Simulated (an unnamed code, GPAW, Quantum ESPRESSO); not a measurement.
# Angle-resolved view of the (110) face of bcc Rb (4-atom slab), part 3 of 7

Aim: the bands that angle-resolved photoemission would see on the (110) face of bcc Rb (4-atom slab), and the vacuum level.

unnamed code, Quantum ESPRESSO 7.5 and GPAW 26.7.0; DFT, PBE, plane-wave PAW, default files, scalar-relativistic (the session's first sound run).

So far, work function, upper face (eV): step 3 (relaxing the atoms) 2.26; step 4 (bands by layer) 2.26.

### 5. With LDA

This step: DFT, LDA, plane-wave PAW, default files, scalar-relativistic (unnamed code).

The run is repeated with LDA on the same cell, to see how much the levels hang on the functional.

input.yaml

```yaml
crystal:
  lattice:
    - [4.8540723882, 0.0, 0.0]
    - [-6.4720965176, 4.5764633361, 0.0]
    - [0.0, 0.0, 27.8900005257]
  atoms:
    - { symbol: Rb, position: [0.0, 0.0, 0.713158844] }
    - { symbol: Rb, position: [0.0, 0.5, 0.571052948] }
    - { symbol: Rb, position: [0.0, 0.0, 0.428947052] }
    - { symbol: Rb, position: [0.0, 0.5, 0.286841156] }
kpoints:
  mp_grid: { grid: [14, 14, 1] }
scf:
  occupations: { method: fermi_dirac, width: 0.05 }
  n_extra_bands: 18
hamiltonian:
  xc: lda
  pseudopotentials: { kind: paw }
output:
  forces: true
  write_potential: true
  volumetric_format: []
  eigenstates:
    kpoints:
      - [0.5, 0.0, 0.0]
      - [0.45833333, 0.0, 0.0]
      - [0.41666667, 0.0, 0.0]
      - [0.375, 0.0, 0.0]
      - [0.33333333, 0.0, 0.0]
      - [0.29166667, 0.0, 0.0]
      # [... 32 more points ...]
      - [0.05, 0.05, 0.0]
      - [0.025, 0.025, 0.0]
    e_range: [-8.0, 4.0]
    unfold:
      supercell_matrix: [[1, 0, 0], [0, 1, 0], [0, 0, 1]]
      layers:
        axis: 3
        edges: [0.143421, 0.357894, 0.428947, 0.571053, 0.642106, 0.856579]
```

Command:

```
$ dft run input.yaml --threads 4 --pin off --max-ram 12288MiB --backend cpu --events-out ev --progress --plain --runs-dir out
```

Numbers of over 12 decimals in the logs are rounded to 6 here.

What it wrote:

```text
[...]
Crystal: 4 atoms, lattice volume = 619.562 Å³
Basis set: ecut = 420 eV, 12101 PW (Γ)
Bands: 36, of which v1, the nominal top of the filled ones, is band 18 counted from 1 (17 counted from 0)
Symmetry: 8 space group operations
[...]
k-points: 57 of 196
[...]
SCF iter   1: F=—  HF=-12682.715349 eV  |F-HF|=—  |Δ(HF+E_count)|=         —  Δρ=2.06e-3  dr2=9.13e-2  ethr=1.77e-3  ⟨swp⟩=9.8  Hψ=12760  notcnv=0  defer=154
[...]
SCF iter   7: F=-12682.709593 eV  HF=-12682.709593 eV  |F-HF|=7.51e-9  |Δ(HF+E_count)|=   2.61e-8  Δρ=1.15e-6  dr2=2.51e-8  ethr=2.78e-10  ⟨swp⟩=20.0  Hψ=18869  notcnv=0
SCF 1 converged in 7 iterations: F = -12682.709593 eV  dr2 = 2.51e-8
[...]
SCF converged after 7 iterations
Free energy (F): -12682.709593 eV
[...]
Internal energy: -12682.678158 eV  (E = F + TS)
E sigma→0 (E₀):  -12682.693876 eV
Entropy (-TS):   -0.031436 eV (-7.859 meV/atom)
Fermi energy:    0.069672 eV
[...]
--- Forces (eV/Å), atoms counted from 1 ---
  atom   1  Rb     0.00000000     0.00000000    -0.05340867
  atom   2  Rb    -0.00000000     0.00000000     0.00447384
  atom   3  Rb     0.00000000    -0.00000000    -0.00447384
  atom   4  Rb    -0.00000000    -0.00000000     0.05340867
  max |Σ_I F_I| component: 0.00e0 eV/Å
--- Band table (eV; the first three rows and the last of 57) ---
  k-point 0: bands = [... 14 lower, -12.7972, -12.7972, -1.8295, -1.4819, -0.9134, -0.2228, 0.8480, 1.2137, ... 14 higher]
  k-point 1: bands = [... 14 lower, -12.7993, -12.7991, -1.7829, -1.4364, -0.8689, -0.1780, 0.8688, 1.2444, ... 14 higher]
  k-point 2: bands = [... 14 lower, -12.8039, -12.8015, -1.6448, -1.3020, -0.7379, -0.0464, 0.9305, 1.3344, ... 14 higher]
  k-point 56: bands = [... 14 lower, -12.8445, -12.8119, 0.4081, 0.7679, 0.9667, 1.0523, 1.2112, 1.2239, ... 14 higher]
```

Elapsed: 19 s, on 4 threads of Intel Xeon Platinum 8488C (Sapphire Rapids), shared host; peak memory 1.5 GiB; 75 s of CPU time.

This step gave:

* free energy: -12682.7096 eV
* energy at zero smearing: -12682.6939 eV
* smearing term TS: 0.03144 eV
* Fermi energy: 0.06967 eV
* work function, upper face: 2.410 eV
* work function, lower face: 2.410 eV

A(k,E), total over k along the path and E. Zero: Fermi level.

Ten even steps from '_' (0.0 eV⁻¹) to '@' (7.5 eV⁻¹), each cell a mean:
```
##**++****++**####==--::..::++##%%##==++##++++++####++----..
%%==--++##++++++++****==--==++##@@@@##====****++++++**##++==
==++++**++**##++********++******==--**********##++**##++**++
==##%%####++::::::==++++++++==++**##++##****++--::::--++++++
####@@%%==--::::::::++**++****++--==##****++--::::::::==**++
####**::::..::::::::::--======::::::--++==::..::::::::..--==
::..::::....______..::--##++::::::::--==--::::______..::::**
______::::..::::::..::--::----::::--::__::::....::::..::::::
________::::::..::::::..____..::::..______::::::....::::::__
__________--::::::--..______________________::::::::::::____
____________::--::..__________________________::--::::______
____________________________________________________________
____________________________________________________________
____________________________________________________________
____________________________________________________________
____________________________________________________________
____________________________________________________________
____________________________________________________________
____________________________________________________________
____________________________________________________________
____________________________________________________________
____________________________________________________________
```
Columns: k along the path (Å⁻¹) from 0 to 4.22 (not evenly spaced); rows upwards: E (eV) from -7.7 to 3.60.

Peaks of A(k,E) at the labelled points: for each region the eleven nearest the zero at most, each over 6 % of that point's highest, and the highest may be left out; weight and spread sum the levels within three half widths or 0.3 eV, so near peaks share levels. Peaks of the spectral function, the first 40 of 109 rows:

| point | weight on | E (eV) | A (1/eV) | weight near the peak | rms spread of levels (eV) |
| --- | --- | --- | --- | --- | --- |
| (½,0) | total | 0.34 | 3.795 | 1 | 0 |
| (½,0) | total | 0.72 | 4.961 | 3 | 0.119 |
| (½,0) | total | 0.98 | 7.644 | 5 | 0.169 |
| (½,0) | total | 1.14 | 9.102 | 5 | 0.138 |
| (½,0) | total | 1.8 | 6.939 | 2 | 0.007 |
| (½,0) | total | 2.62 | 7.091 | 4 | 0.127 |
| (½,0) | total | 2.84 | 9.673 | 5 | 0.143 |
| (½,0) | total | 3.18 | 7.517 | 3 | 0.126 |
| (½,0) | top | 0.34 | 0.645 | 0.149 | 0 |
| (½,0) | top | 0.7 | 1.449 | 0.752 | 0.131 |
| (½,0) | top | 1 | 1.786 | 1.05 | 0.123 |
| (½,0) | top | 1.14 | 2.173 | 1.05 | 0.123 |
| (½,0) | top | 1.8 | 3.048 | 0.921 | 0.007 |
| (½,0) | top | 2.58 | 1.732 | 1.134 | 0.13 |
| (½,0) | top | 2.84 | 2.919 | 1.391 | 0.141 |
| (½,0) | top | 3.2 | 1.677 | 0.67 | 0.134 |
| (½,0) | middle | 0.34 | 1.334 | 0.382 | 0 |
| (½,0) | middle | 0.92 | 1.887 | 1.259 | 0.141 |
| (½,0) | middle | 1.16 | 2.973 | 1.543 | 0.144 |
| (½,0) | middle | 2.62 | 1.885 | 0.67 | 0.088 |
| (½,0) | middle | 2.92 | 1.651 | 1.507 | 0.231 |
| (½,0) | middle | 3.18 | 2.468 | 1.01 | 0.117 |
| (½,0) | middle | 3.58 | 1.758 | 0.638 | 0.07 |
| Γ | total | -1.9 | 3.497 | 1 | 0 |
| Γ | total | -1.56 | 3.555 | 1 | 0 |
| Γ | total | -0.98 | 3.418 | 1 | 0 |
| Γ | total | -0.3 | 3.342 | 1 | 0 |
| Γ | total | 0.78 | 3.552 | 1 | 0 |
| Γ | total | 1.14 | 3.62 | 1 | 0 |
| Γ | total | 1.72 | 3.567 | 1 | 0 |
| Γ | total | 2.48 | 8.157 | 4 | 0.123 |
| Γ | total | 2.74 | 5.347 | 4 | 0.123 |
| Γ | total | 3.1 | 4.794 | 3 | 0.134 |
| Γ | total | 3.38 | 9.136 | 4 | 0.139 |
| Γ | top | -1.9 | 0.592 | 0.153 | 0 |
| Γ | top | -1.56 | 1.175 | 0.346 | 0 |
| Γ | top | -0.98 | 1.099 | 0.326 | 0 |
| Γ | top | -0.3 | 0.733 | 0.215 | 0 |
| Γ | top | 0.78 | 1.094 | 0.31 | 0 |
| Γ | top | 1.14 | 1.187 | 0.337 | 0 |

From the Fermi level. The planar mean, electrostatic potential by z:

| z (Å) | planar mean, electrostatic potential (eV) |
| --- | --- |
| 0 | 2.41 |
| 1 | 2.41 |
| 2 | 2.41 |
| 3 | 2.41 |
| 4 | 2.39 |
| 5 | 2.29 |
| 6 | 1.89 |
| 7 | 0.121 |
| 8 | -8.79 |
| 9 | 0.465 |
| 10 | 2.02 |
| 11 | 0.264 |
| 12 | -8.58 |
| 13 | 0.582 |
| 14 | 2.01 |
| 15 | 0.0976 |
| 16 | -8.54 |
| 17 | 0.719 |
| 18 | 2.02 |
| 19 | -0.0805 |
| 20 | -8.44 |
| 21 | 0.505 |
| 22 | 1.96 |
| 23 | 2.31 |
| 24 | 2.39 |
| 25 | 2.41 |
| 26 | 2.41 |
| 27 | 2.41 |

Levels are drawn here with a half width of 0.1 eV, so heights of A(k,E) don't compare between steps with other widths.

Side by side:

| quantity | this run | base run | difference |
| --- | --- | --- | --- |
| work function, upper face (eV) | 2.4103 | 2.2632 | 0.147 |
| work function, lower face (eV) | 2.4103 | 2.2632 | 0.147 |

One result that differs is the work function, upper face, 2.41 eV against 2.26 eV.

(Continued in part 4 of 7.)

[Logs are printed without paths, hosts, clocks, repeated set-up lines and the standing remarks that a program may print on its own settings, such as how far it seeks lower states.]

[Hosts, paths, dates, database ids (printed as entryN), source tags and the programs' standing remarks are cut or masked in the printed files.]

[Maps of the electrostatic potential energy from the unnamed code leave out the sawtooth potential of an applied field or a dipole correction, so their vacuum need not be flat; work functions include it.]
